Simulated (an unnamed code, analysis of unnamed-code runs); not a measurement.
## The vacancy V_Mg in MgB2C2 (Pnnm) at charge −1

Aim: the structure, spin and electronic states of V_Mg in MgB2C2 (Pnnm) with charge −1. The model is a cell of 60 host atoms with 1 Mg taken out.

Method: plane-wave PAW DFT, PBEsol; relaxation and single points of a defect supercell at fixed charge in a uniform background, in the unnamed code.

## Step 1: The starting structure

The cell holds 59 atoms: 11 Mg, 24 B and 24 C. Its edges and angles: a = 8.528 Å, b = 8.528 Å, c = 8.298 Å, α = 90.0°, β = 90.0°, γ = 65.6°. It derives from MgB2C2 (space group Pnnm). Nearest the centre at fractional (0.500, 0.500, 0.667): C35 at 2.33 Å, C34 at 2.33 Å, C54 at 2.33 Å, C53 at 2.33 Å, C56 at 2.39 Å, C59 at 2.39 Å, B51 at 2.42 Å, B48 at 2.42 Å. The cell carries charge −1.

Known beforehand: the electronic dielectric constant, (10.49, 6.47, 9.36), and the static one, (15.97, 10.30, 13.23), from a response run on this crystal (DFPT, PBEsol) at that run's own cell.

The cell's shortest repeat is 8.3 Å.

The run is spin-polarised, with the moment locked to 1 μB.

## Step 2: Relaxation, PBEsol

Each atom starts 0.05 Å or so off its site in a random direction: a symmetric start keeps its symmetry, and would miss off-centre moves and Jahn–Teller distortions. Forces are taken at the zone centre alone. The cell holds 1 electron more than the neutral one, with a uniform background that keeps it neutral on the whole. The electron count is odd, so at least one spin is unpaired; this run locks the moment at 1 μB.

qm1_M1.relax_smeared/input.yaml reads:

```yaml
crystal:
  lattice:
    - [4.61713647, 7.17054466, 0.0]
    - [-4.61713647, 7.17054466, 0.0]
    - [0.0, 0.0, 8.29776874]
  atoms:
    - { symbol: Mg, position: [0.0, 0.5, 0.16666667] }
    - { symbol: Mg, position: [0.5, 0.0, 0.16666667] }
    - { symbol: Mg, position: [0.0, 0.0, 0.0] }
    - { symbol: Mg, position: [0.5, 0.5, 0.0] }
    - { symbol: B, position: [0.30686821, 0.42273103, 0.16666667] }
    - { symbol: B, position: [0.80686821, 0.92273103, 0.16666667] }
    - { symbol: B, position: [0.19313179, 0.07726897, 0.16666667] }
    - { symbol: B, position: [0.69313179, 0.57726897, 0.16666667] }
    - { symbol: B, position: [0.42273103, 0.80686821, 0.0] }
    - { symbol: B, position: [0.92273103, 0.30686821, 0.0] }
    - { symbol: B, position: [0.07726897, 0.69313179, 0.0] }
    - { symbol: B, position: [0.57726897, 0.19313179, 0.0] }
    - { symbol: C, position: [0.002565, 0.21825059, 0.16666667] }
    - { symbol: C, position: [0.502565, 0.71825059, 0.16666667] }
    - { symbol: C, position: [0.497435, 0.28174941, 0.16666667] }
    - { symbol: C, position: [0.997435, 0.78174941, 0.16666667] }
    - { symbol: C, position: [0.21825059, 0.502565, 0.0] }
    - { symbol: C, position: [0.71825059, 0.002565, 0.0] }
    - { symbol: C, position: [0.28174941, 0.997435, 0.0] }
    - { symbol: C, position: [0.78174941, 0.497435, 0.0] }
    - { symbol: Mg, position: [0.0, 0.5, 0.5] }
    - { symbol: Mg, position: [0.5, 0.0, 0.5] }
    - { symbol: Mg, position: [0.0, 0.0, 0.33333333] }
    - { symbol: Mg, position: [0.5, 0.5, 0.33333333] }
    - { symbol: B, position: [0.30686821, 0.42273103, 0.5] }
    - { symbol: B, position: [0.80686821, 0.92273103, 0.5] }
    - { symbol: B, position: [0.19313179, 0.07726897, 0.5] }
    - { symbol: B, position: [0.69313179, 0.57726897, 0.5] }
    - { symbol: B, position: [0.42273103, 0.80686821, 0.33333333] }
    - { symbol: B, position: [0.92273103, 0.30686821, 0.33333333] }
    - { symbol: B, position: [0.07726897, 0.69313179, 0.33333333] }
    - { symbol: B, position: [0.57726897, 0.19313179, 0.33333333] }
    - { symbol: C, position: [0.002565, 0.21825059, 0.5] }
    - { symbol: C, position: [0.502565, 0.71825059, 0.5] }
    - { symbol: C, position: [0.497435, 0.28174941, 0.5] }
    - { symbol: C, position: [0.997435, 0.78174941, 0.5] }
    - { symbol: C, position: [0.21825059, 0.502565, 0.33333333] }
    - { symbol: C, position: [0.71825059, 0.002565, 0.33333333] }
    - { symbol: C, position: [0.28174941, 0.997435, 0.33333333] }
    - { symbol: C, position: [0.78174941, 0.497435, 0.33333333] }
    - { symbol: Mg, position: [0.0, 0.5, 0.83333333] }
    - { symbol: Mg, position: [0.5, 0.0, 0.83333333] }
    - { symbol: Mg, position: [0.0, 0.0, 0.66666667] }
    - { symbol: B, position: [0.30686821, 0.42273103, 0.83333333] }
    - { symbol: B, position: [0.80686821, 0.92273103, 0.83333333] }
    - { symbol: B, position: [0.19313179, 0.07726897, 0.83333333] }
    - { symbol: B, position: [0.69313179, 0.57726897, 0.83333333] }
    - { symbol: B, position: [0.42273103, 0.80686821, 0.66666667] }
    - { symbol: B, position: [0.92273103, 0.30686821, 0.66666667] }
    - { symbol: B, position: [0.07726897, 0.69313179, 0.66666667] }
    - { symbol: B, position: [0.57726897, 0.19313179, 0.66666667] }
    - { symbol: C, position: [0.002565, 0.21825059, 0.83333333] }
    - { symbol: C, position: [0.502565, 0.71825059, 0.83333333] }
    - { symbol: C, position: [0.497435, 0.28174941, 0.83333333] }
    - { symbol: C, position: [0.997435, 0.78174941, 0.83333333] }
    - { symbol: C, position: [0.21825059, 0.502565, 0.66666667] }
    - { symbol: C, position: [0.71825059, 0.002565, 0.66666667] }
    - { symbol: C, position: [0.28174941, 0.997435, 0.66666667] }
    - { symbol: C, position: [0.78174941, 0.497435, 0.66666667] }
  host:
    repeats: [1, 1, 3]
    atoms:
      - { symbol: Mg, position: [0.0, 0.5, 0.5] }
      - { symbol: Mg, position: [0.5, 0.0, 0.5] }
      # ... 18 more atoms of the perfect host
total_charge: -1
basis:
  ecutwfc: 420
  xc_grid: 2
hamiltonian:
  xc: pbesol
  pseudopotentials: { kind: paw, paw: { folder: soft_1 }, xc_functional: pbe }
kpoints:
  mp_grid: { grid: [1, 1, 1] }
magnetization:
  spin_polarized: true
  initial_magnetization: 1
  spin_locking: { lock_magnetization: hard }
scf:
  occupations: { method: fermi_dirac, width: 0.01 }
  max_iter: 100
output:
  forces: true
  charged_corrections:
    epsilon: [10.49, 6.47, 9.36]
    static_epsilon: [15.97, 10.3, 13.23]
    defect_position: [0.5, 0.5, 0.666667]
relax:
  f_tol: 0.01
  max_steps: 80
  random_displacement: { amplitude: 0.05, seed: 5791 }
checkpoint:
  write: "../qm1_M1.relax_smeared.run"
  compress: false
  write_wavefunctions: true
  write_every: 100000
```

Command:

```
dft run input.yaml --threads 4 --pin off --max-ram 7536MiB --backend cpu --events-out ev --progress --plain --runs-dir out
```

Numbers of over 12 decimals in the logs are rounded to 6 here.

The program printed:

```text
[... repeated set-up lines and file paths are left out, and long positions are rounded to six places ...]
Engine: dft, aarch64-unknown-linux-gnu
Pseudopotentials: kind: paw
Pseudopotential: Mg, paw, valence charge 10, recommended cutoff 420 eV (normal), soft_1/Mg.paw
Pseudopotential: B, paw, valence charge 3, recommended cutoff 420 eV (normal), soft_1/B.paw
Pseudopotential: C, paw, valence charge 4, recommended cutoff 420 eV (normal), soft_1/C.paw
Functional definition: PBEsol
  exchange = pbesol_x
  correlation = pbesol_c
Crystal: 59 atoms, lattice volume = 549.435 Å³
Basis set: ecut = 420 eV, 10723 PW (Γ), exchange–correlation on 120×120×120 points (8 copies of the dense FFT grid, shifted against one another)
Bands: 199, of which v1, the nominal top of the filled ones, is band 140 counted from 1 (139 counted from 0)
Symmetry: 1 space group operations
k-points: 1
Non-local potential: Mg, projectors of the file, l = 0: 3, l = 1: 2, l = 2: 1
Non-local potential: B, projectors of the file, l = 0: 2, l = 1: 2, l = 2: 1
Non-local potential: C, projectors of the file, l = 0: 2, l = 1: 2, l = 2: 1
PAW form: soft (Blöchl's): semilocal exchange-correlation on the pseudo side does not see the compensation charge
PAW frozen core: Mg, regenerated for the run's functional, and the local potential with it (the file was generated under x = pbe(κ = 0.804, μ = 0.219515), c = pbe(β = 0.066725))
PAW frozen core: B, regenerated for the run's functional, and the local potential with it (the file was generated under x = pbe(κ = 0.804, μ = 0.219515), c = pbe(β = 0.066725))
PAW frozen core: C, regenerated for the run's functional, and the local potential with it (the file was generated under x = pbe(κ = 0.804, μ = 0.219515), c = pbe(β = 0.066725))
PAW one-centre angular grid: Mg, 110 points (default); XC on 64 Gauss nodes
PAW one-centre angular grid: B, 110 points (default); XC on 64 Gauss nodes
PAW one-centre angular grid: C, 110 points (default); XC on 64 Gauss nodes
Initial density: superposition of atomic densities (chi_scale 0.1, normalization cell, long waves kept (reshape's long-wave potential 0.20 eV rms))
Starting moments: Σ|m| = 1 μB on 59 of 59 sites
Initial wavefunctions: pseudopotential atomic-orbital guess
Functional: x = pbesol(κ = 0.804, μ = 0.123457), c = pbesol(β = 0.046)
SCF iter   1: F=—  HF=-30640.351622 eV  |F-HF|=—  |Δ(HF+E_count)|=         —  Δρ=5.38e-2 (↑5.35e-2 ↓5.38e-2)  dr2=7.76e1  dr2_m=5.90e-2  M=1.000 μB ∫|m|=1.008 μB  β_m=0.30  ethr=3.10e-3  ⟨swp⟩=7.0  Hψ=1842  notcnv=0  defer=8
preconditioner: auto → Resta (q_TF=auto, 2.437 Å⁻¹)  ε∞=3.9  [insulator: Δε(μ)=0.127 eV  Ē_g=12.966 eV  σ=0.010 eV  W_gap=1.00  n_scr=148 (ndim 8)  ℏωp=21.9 eV  f_vac=0.000  D(μ)=0.34/eV (n_scr^D=0)  ε∞_Penn≈3.9]
spin=Collinear: Resta preconditioning applied to the charge; magnetization (m = ρ↑ − ρ↓) channel mixes plain (no charge-response kernel on spin).
SCF iter   2: F=—  HF=-30625.057239 eV  |F-HF|=—  |Δ(HF+E_count)|=    1.53e1  Δρ=3.47e-2 (↑3.47e-2 ↓3.43e-2)  dr2=3.19e1  dr2_m=2.08e-2  M=1.000 μB ∫|m|=1.028 μB  β_m=0.54  ethr=3.10e-3  ⟨swp⟩=2.0  Hψ=644  notcnv=0  defer=108
SCF iter   3: F=—  HF=-30614.306952 eV  |F-HF|=—  |Δ(HF+E_count)|=    1.08e1  Δρ=8.72e-3 (↑7.80e-3 ↓8.72e-3)  dr2=2.08e0  dr2_m=1.31e-2  M=1.000 μB ∫|m|=1.104 μB  β_m=0.59  ethr=3.10e-3  ⟨swp⟩=3.0  Hψ=502  notcnv=0  defer=108
SCF iter   4: F=—  HF=-30613.819180 eV  |F-HF|=—  |Δ(HF+E_count)|=   4.88e-1  Δρ=2.81e-3 (↑2.52e-3 ↓2.81e-3)  dr2=2.04e-1  dr2_m=3.26e-3  M=1.000 μB ∫|m|=1.126 μB  β_m=0.62  ethr=7.44e-4  ⟨swp⟩=4.0  Hψ=584  notcnv=0  defer=106
SCF iter   5: F=—  HF=-30613.800549 eV  |F-HF|=—  |Δ(HF+E_count)|=   1.86e-2  Δρ=1.16e-3 (↑1.05e-3 ↓1.16e-3)  dr2=3.23e-2  dr2_m=4.20e-4  M=1.000 μB ∫|m|=1.136 μB  β_m=0.81  ethr=7.32e-5  ⟨swp⟩=2.0  Hψ=409  notcnv=0  defer=106
SCF iter   6: F=—  HF=-30613.806840 eV  |F-HF|=—  |Δ(HF+E_count)|=   6.29e-3  Δρ=4.07e-4 (↑3.59e-4 ↓4.07e-4)  dr2=5.37e-3  dr2_m=2.54e-5  M=1.000 μB ∫|m|=1.143 μB  β_m=0.75  ethr=1.16e-5  ⟨swp⟩=2.0  Hψ=494  notcnv=0  defer=106
SCF iter   7: F=—  HF=-30613.806805 eV  |F-HF|=—  |Δ(HF+E_count)|=   3.51e-5  Δρ=1.28e-4 (↑1.20e-4 ↓1.28e-4)  dr2=3.67e-4  dr2_m=3.45e-6  M=1.000 μB ∫|m|=1.144 μB  β_m=0.87  ethr=1.92e-6  ⟨swp⟩=2.0  Hψ=469  notcnv=0  defer=106
SCF iter   8: F=—  HF=-30613.807211 eV  |F-HF|=—  |Δ(HF+E_count)|=   4.07e-4  Δρ=3.21e-5 (↑3.03e-5 ↓3.21e-5)  dr2=2.85e-5  dr2_m=1.28e-7  M=1.000 μB ∫|m|=1.144 μB  β_m=0.87  ethr=1.31e-7  ⟨swp⟩=2.0  Hψ=566  notcnv=0  defer=106
SCF iter   9: F=—  HF=-30613.807221 eV  |F-HF|=—  |Δ(HF+E_count)|=   9.98e-6  Δρ=1.23e-5 (↑1.08e-5 ↓1.23e-5)  dr2=4.81e-6  dr2_m=4.21e-8  M=1.000 μB ∫|m|=1.144 μB  β_m=0.81  ethr=1.02e-8  ⟨swp⟩=2.0  Hψ=483  notcnv=0  defer=106
SCF iter  10: F=-30613.807221 eV  HF=-30613.807221 eV  |F-HF|=3.72e-8  |Δ(HF+E_count)|=   1.21e-7  Δρ=3.39e-6 (↑2.85e-6 ↓3.39e-6)  dr2=2.21e-7  dr2_m=6.48e-9  M=1.000 μB ∫|m|=1.144 μB  ethr=8.96e-10  ⟨swp⟩=3.0  Hψ=900  notcnv=0
SCF 1 converged in 10 iterations: F = -30613.807221 eV  dr2 = 2.21e-7
  greatest PAW one-centre occupation: 1.000 electrons in one spin orbital (limit 2), on the Mg atom at site 2 (counted from 0), in its partial waves of l = 0
relax step   1: F+E_penalty+E_count = -30613.80722137 eV  Δ(F+E_penalty+E_count) = +0.000e0 eV  max|allowed force component| = 2.782e0 eV/Å  Δτ_max = 0.0000 Å  (10 SCF iters, dr2 threshold 2.50e-6 eV, accepted)
[... the SCF cycles and remarks between the steps are left out from here to the last step ...]
relax step   2: F+E_penalty+E_count = -30615.59664685 eV  Δ(F+E_penalty+E_count) = -1.789e0 eV  max|allowed force component| = 1.535e0 eV/Å  Δτ_max = 0.1135 Å  (5 SCF iters, dr2 threshold 1.00e-4 eV, accepted)
relax step   3: F+E_penalty+E_count = -30616.18672706 eV  Δ(F+E_penalty+E_count) = -5.901e-1 eV  max|allowed force component| = 2.743e-1 eV/Å  Δτ_max = 0.0902 Å  (5 SCF iters, dr2 threshold 1.00e-4 eV, accepted)
relax step   4: F+E_penalty+E_count = -30616.20358522 eV  Δ(F+E_penalty+E_count) = -1.686e-2 eV  max|allowed force component| = 1.214e-1 eV/Å  Δτ_max = 0.0295 Å  (5 SCF iters, dr2 threshold 4.70e-6 eV, accepted)
relax step   5: F+E_penalty+E_count = -30616.20742075 eV  Δ(F+E_penalty+E_count) = -3.836e-3 eV  max|allowed force component| = 1.543e-2 eV/Å  Δτ_max = 0.0068 Å  (5 SCF iters, dr2 threshold 9.21e-7 eV, accepted)
SCF iter   1: F=—  HF=-30616.207469 eV  |F-HF|=—  |Δ(HF+E_count)|=         —  Δρ=1.79e-4 (↑1.79e-4 ↓1.73e-4)  dr2=3.86e-4  dr2_m=5.89e-7  M=1.000 μB ∫|m|=1.134 μB  β_m=0.30  ethr=2.27e-6  ⟨swp⟩=4.5  Hψ=935  notcnv=0  defer=109
SCF iter   2: F=—  HF=-30616.207420 eV  |F-HF|=—  |Δ(HF+E_count)|=   4.95e-5  Δρ=1.29e-4 (↑1.29e-4 ↓1.25e-4)  dr2=1.91e-4  dr2_m=3.05e-7  M=1.000 μB ∫|m|=1.134 μB  β_m=0.65  ethr=1.38e-7  ⟨swp⟩=1.0  Hψ=458  notcnv=0  defer=109
SCF iter   3: F=—  HF=-30616.207381 eV  |F-HF|=—  |Δ(HF+E_count)|=   3.89e-5  Δρ=9.15e-6 (↑9.15e-6 ↓8.93e-6)  dr2=1.22e-6  dr2_m=1.55e-9  M=1.000 μB ∫|m|=1.134 μB  β_m=0.69  ethr=6.83e-8  ⟨swp⟩=2.0  Hψ=478  notcnv=0  defer=109
SCF iter   4: F=—  HF=-30616.207561 eV  |F-HF|=—  |Δ(HF+E_count)|=   1.80e-4  Δρ=3.00e-6 (↑3.00e-6 ↓2.94e-6)  dr2=1.37e-7  dr2_m=1.48e-10  M=1.000 μB ∫|m|=1.134 μB  β_m=0.78  ethr=3.58e-11  ⟨swp⟩=4.0  Hψ=1161  notcnv=0
SCF iter   5: F=-30616.207561 eV  HF=-30616.207561 eV  |F-HF|=2.87e-10  |Δ(HF+E_count)|=   2.19e-8  Δρ=6.57e-7 (↑6.45e-7 ↓6.57e-7)  dr2=1.01e-8  dr2_m=8.57e-12  M=1.000 μB ∫|m|=1.134 μB  ethr=3.58e-11  ⟨swp⟩=3.0  Hψ=882  notcnv=0
SCF 6 converged in 5 iterations: F = -30616.207561 eV  dr2 = 1.01e-8
relax step   6: F+E_penalty+E_count = -30616.20756137 eV  Δ(F+E_penalty+E_count) = -1.406e-4 eV  max|allowed force component| = 4.165e-3 eV/Å  Δτ_max = 0.0026 Å  (5 SCF iters, accepted)
NSCF: frozen V_eff on 1 k-points
the band table was solved once a step of the walk had ended and its energy, with any forces and stress, was formed, with the checks that follow a solve (1817 applications of the Hamiltonian). They found nothing against the state; [...]
SCF converged after 5 iterations
Magnetization: 1.0000 μB (140.0000 up, 139.0000 down)
Absolute magnetization: 1.1367 μB (∫|ρ↑−ρ↓|, with the PAW one-centre terms)
Spin contamination: 0.0009 ħ² per cell (⟨S²⟩ above its minimum at these occupations)
Per-site moments (μB) at R_I (Å): [(-0.000354346, 0.958955), (-0.000213642, 0.955563), (-0.000117829, 0.951997), [... 56 left out ...]
Free energy (F): -30616.207561 eV
Harris-Foulkes:  -30616.207561 eV  (|F-HF|=2.87e-10)
Internal energy: -30616.207561 eV  (E = F + TS)
E sigma→0 (E₀):  -30616.207561 eV
Fermi energy:    7.887193 (↑ 8.542261, ↓ 7.573700) eV
--- Per-component energies (eV) ---
  E_band       = -3432.321873
  E_kinetic    = 4094.301456
  E_local      = -22546.023294  (includes V_loc(G=0)·N_el)
  E_nonlocal   = 2904.836566
  E_hartree    = 7764.465000
  E_xc         = -2216.590196
  E_vxc        = -2717.143872  (∫ρ·V_xc dr)
  E_paw        = -7286.366163  (= ΣΔE_a)
  E_vpaw       = -697.223652  (= ΣTr[D̂ρ^β])
  E_aug_tail   = -0.000906  (compensation charges beyond the density's cutoff)
  E_ewald      = -13332.336984
  E_core_change = 1.506959  (= ΣΔE_core)
  E_smearing   = -0.000000  (= −TS)
  E_closure    = 0.000000  (closes the sum)
  E_deformation_potential = -16.140040  (in the stress; not in F)
  Σ components = -30616.207561   (vs F -30616.207561, Δ=0.00e0)
--- Forces (eV/Å), atoms counted from 1 ---
  atom   1  Mg    -0.00011855    -0.00040291     0.00066198
  atom   2  Mg     0.00011555     0.00057200    -0.00007400
  [... 22 atoms left out ...]
  atom  25  B     -0.00123178    -0.00078053    -0.00256873
  [... 2 atoms left out ...]
  atom  28  B      0.00181117     0.00154851    -0.00264639
  [... 5 atoms left out ...]
  atom  34  C     -0.00164922     0.00082860     0.00161586
  atom  35  C      0.00081099    -0.00055103     0.00115952
  [... 12 atoms left out ...]
  atom  48  B      0.00057186     0.00058076     0.00014862
  [... 2 atoms left out ...]
  atom  51  B      0.00004420    -0.00059371     0.00026841
  [... 1 atom left out ...]
  atom  53  C     -0.00094158     0.00092402    -0.00177978
  atom  54  C      0.00090132    -0.00017138    -0.00162306
  [... 1 atom left out ...]
  atom  56  C      0.00009228    -0.00279833     0.00079747
  [... 2 atoms left out ...]
  atom  59  C     -0.00030114     0.00316126     0.00147970
  max |Σ_I F_I| component: 3.49e-5 eV/Å
--- Charged-cell corrections in eV (Makov–Payne, q = -1.000 e, ε = [15.970, 10.300, 13.230]) ---
  F (periodic)     = -30616.207561  (uncorrected; the corrections below are reported, never added to it)
  E_corr1          = +0.193788  (monopole, q²α_M/2ε̄L, of the cell on which ε is isotropic)
  F Makov-Payne    = -30616.013773  (F + E_corr1; no measured alignment; for a localised charge, not one spread in a band: unchecked)
  no potential alignment in this run, which stands beside a crystal: run the host's input off dft write-host-input, and read the two finished runs by dft place-levels (neither reads a slab, a wire or a sheet, whose cell leaves a vacuum)
--- Band table (eV) ---
  k-point 0 ↑: bands = ["-67.3155", "-67.3128", "-67.3089", "-67.2791", [... 191 left out ...] "16.5381", "16.5629", "16.5706", "16.6318"]
  k-point 0 ↓: bands = ["-67.3158", "-67.3130", "-67.3091", "-67.2792", [... 191 left out ...] "16.5533", "16.5777", "16.5871", "16.6662"]
--- Relaxed structure (6 steps of the walk, 6 accepted, 0 SCFs on fresh bases) ---
  F+E_penalty+E_count = -30616.20756137 eV   max|allowed force component| = 4.165e-3 eV/Å
  atoms:
    - { symbol: Mg, position: [-5.674657792276161e-5, 0.500174, 0.166467] }
    - { symbol: Mg, position: [0.499939, 0.000133, 0.166482] }
    [... 22 atoms left out ...]
    - { symbol: B, position: [0.301073, 0.430006, 0.502720] }
    [... 2 atoms left out ...]
    - { symbol: B, position: [0.698796, 0.570306, 0.502719] }
    [... 5 atoms left out ...]
    - { symbol: C, position: [0.511565, 0.718756, 0.499614] }
    - { symbol: C, position: [0.488300, 0.281541, 0.499616] }
    [... 12 atoms left out ...]
    - { symbol: B, position: [0.433520, 0.795102, 0.666481] }
    [... 2 atoms left out ...]
    - { symbol: B, position: [0.566344, 0.205198, 0.666483] }
    [... 1 atom left out ...]
    - { symbol: C, position: [0.511564, 0.718753, 0.833348] }
    - { symbol: C, position: [0.488300, 0.281544, 0.833350] }
    [... 1 atom left out ...]
    - { symbol: C, position: [0.210919, 0.504191, 0.666478] }
    [... 2 atoms left out ...]
    - { symbol: C, position: [0.788959, 0.496135, 0.666475] }
```

Run time: 41 s. Hardware: 4 threads of Arm Neoverse V1, shared host; peak memory 0.95 GiB.

Relaxation path:

| step | energy less that of the first step (eV) | largest force component (eV/Å) |
| --- | --- | --- |
| 1 | 0.0000 | 2.7824 |
| 2 | -1.7894 | 1.5346 |
| 3 | -2.3795 | 0.2743 |
| 4 | -2.3964 | 0.1214 |
| 5 | -2.4002 | 0.0154 |
| 6 | -2.4003 | 0.0042 |

The atoms that moved most (Å, from the sites as typed, ahead of the random displacement):

| atom | dx | dy | dz | length |
| --- | --- | --- | --- | --- |
| Mg24 | 0.000 | 0.000 | 0.153 | 0.153 |
| Mg4 | 0.000 | 0.000 | -0.153 | 0.153 |
| B48 | 0.105 | -0.008 | 0.000 | 0.105 |
| B51 | -0.105 | 0.007 | 0.000 | 0.105 |
| B12 | -0.077 | -0.036 | -0.006 | 0.086 |
| B32 | -0.077 | -0.036 | 0.006 | 0.086 |
| B29 | 0.077 | 0.036 | 0.006 | 0.085 |
| B9 | 0.077 | 0.036 | -0.006 | 0.085 |

The largest force component ends at 0.0042 eV/Å, within the tolerance of 0.01 eV/Å. The energy fell by 2.40 eV, counted from the randomly displaced start.

Neighbours of the ideal centre at the end:

| atom | distance (Å) |
| --- | --- |
| B51 | 2.338 |
| B48 | 2.340 |
| C54 | 2.355 |
| C53 | 2.357 |
| C35 | 2.357 |
| C34 | 2.359 |
| B44 | 2.432 |
| B47 | 2.433 |
| B25 | 2.434 |
| B28 | 2.434 |
| C56 | 2.451 |
| C59 | 2.451 |

(Part 1 of 2 ends here.)

[Logs are printed without paths, hosts, clocks, repeated set-up lines and the standing remarks that a program may print on its own settings, such as how far it seeks lower states.]

[Hosts, paths, dates, database ids (printed as entryN), source tags and the programs' standing remarks are cut or masked in the printed files.]

[A defect's name tells the site on which it was built; relaxed atoms can leave that site.]

[For some hosts the program warned that the k-mesh of the response run may be too coarse for force constants and the static dielectric constant; such warnings are not shown here.]
